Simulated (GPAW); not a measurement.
Se on a S site in Ta2CS2, Se K edge of atom 9, with 3 Ta at 2.62 Å (pyramidal; the defect atom itself). Method: GPAW, PBE, excited-electron core hole (neutral cell), 20-atom cell with 6.6 Å between holes, 3×3×2 k points, dipole transitions, Gaussian full width 2.33 eV up to 4 eV, rising linearly to 3.5 eV at 25 eV, without spin-orbit coupling.

```xyz
20
Lattice="3.2868 -5.6928 0.0000 -6.5735 0.0000 0.0000 0.0000 0.0000 -8.8237" Properties=species:S:1:pos:R:3 pbc="T T T"
Ta   -3.2964   -3.7911   -7.6529
Ta    0.0116   -3.7901   -7.6531
Ta   -4.9290   -0.9634   -7.6535
Ta   -1.6427   -0.9501   -7.6526
Ta   -1.6428   -4.7453   -1.1852
Ta    1.6439   -4.7513   -1.1938
Ta   -3.2808   -1.8960   -1.1938
Ta   -0.0049   -1.8956   -1.1939
Se   -1.6417   -4.7471   -5.8550
S     1.6441   -4.7458   -6.0242
S    -3.2850   -1.8999   -6.0241
S     0.0004   -1.8988   -6.0243
S    -3.2857   -3.7967   -2.8137
S    -0.0004   -3.7963   -2.8136
S    -4.9296   -0.9491   -2.8135
S    -1.6431   -0.9495   -2.8199
C    -6.5716   -0.0006   -0.0037
C    -3.2874   -0.0006   -0.0038
C    -4.9292   -2.8477   -0.0126
C    -1.6426   -2.8492   -0.0036
```

Energy from the lowest empty level; a common scale on which the isotropic spectrum has a mean of 1 over the first 20 eV.

```csv
E (eV),curve 1,curve 2
-2.00,0.01,0.02
-1.25,0.06,0.11
-0.50,0.21,0.32
0.25,0.48,0.65
1.00,0.73,1.01
1.75,0.91,1.34
2.50,1.04,1.44
3.25,1.17,1.15
4.00,1.37,0.76
4.75,1.60,0.58
5.50,1.64,0.60
6.25,1.47,0.69
7.00,1.30,0.79
7.75,1.26,0.88
8.50,1.31,0.99
9.25,1.35,1.14
10.00,1.32,1.31
10.75,1.26,1.46
11.50,1.18,1.51
12.25,1.07,1.42
13.00,0.95,1.22
13.75,0.84,0.99
14.50,0.74,0.81
15.25,0.66,0.71
16.00,0.61,0.68
16.75,0.60,0.70
17.50,0.61,0.77
18.25,0.63,0.86
19.00,0.66,0.98
19.75,0.73,1.08
20.50,0.85,1.11
21.25,1.02,1.06
22.00,1.18,1.01
22.75,1.28,1.02
23.50,1.29,1.10
24.25,1.23,1.19
25.00,1.15,1.24
25.75,1.08,1.21
26.50,1.03,1.11
27.25,1.00,1.01
```

The curves are for the electric vector along different Cartesian axes of the cell as given, for this one atom. Which is which?

Curve 1: along z, main maxima 5.2 eV (1.65), 9.2 eV (1.35) and 23.2 eV (1.30). Curve 2: along x (the other in-plane axis gives the same curve within 3 %), main maxima 2.4 eV (1.45), 11.4 eV (1.51) and 25.0 eV (1.24). A K edge sees empty p states; the first features are Se p mixed into the empty d states of the Ta neighbours, and the broad ones above probably into the cations' higher empty bands. Each direction probes the empty orbitals that point along it. The script folds with a Gaussian, whereas the core hole's own line is a Lorentzian, so the onset is too steep and the first peak too high. The cell shows no gap over 0.35 eV; the host's own band filling, the defect's levels or the functional may be the cause.

Run times and hardware (GPAW, PBE, Ta8C4SeS7, 20 atoms, k-mesh 3×3×2, cutoff 400 eV), all on 4 MPI ranks of AMD EPYC (Zen 3), shared host:

| run | spectrum's k-mesh | empty bands | core hole | wall time |
| --- | --- | --- | --- | --- |
| SCF | – | – | – | 2.4 min |
| core-level spectrum | 3×3×2 | 195 | XCH | 6.1 min |

[Banner, clock and machine lines of the logs are left out without a mark of their own.]

[Logs are printed without paths, hosts, clocks, repeated set-up lines and the standing remarks that a program may print on its own settings, such as how far it seeks lower states.]

[Hosts, paths, dates, database ids (printed as entryN), source tags and the programs' standing remarks are cut or masked in the printed files.]

[Lists of maxima count a maximum above −3 eV only where it reaches 4 % of the highest in the window and stands out from its surroundings by 2 % of it (1.5 % where it reaches 55 %); shoulders and weaker maxima are passed over, and of the rest the first, up to two pre-edge ones and the few strongest are named.]
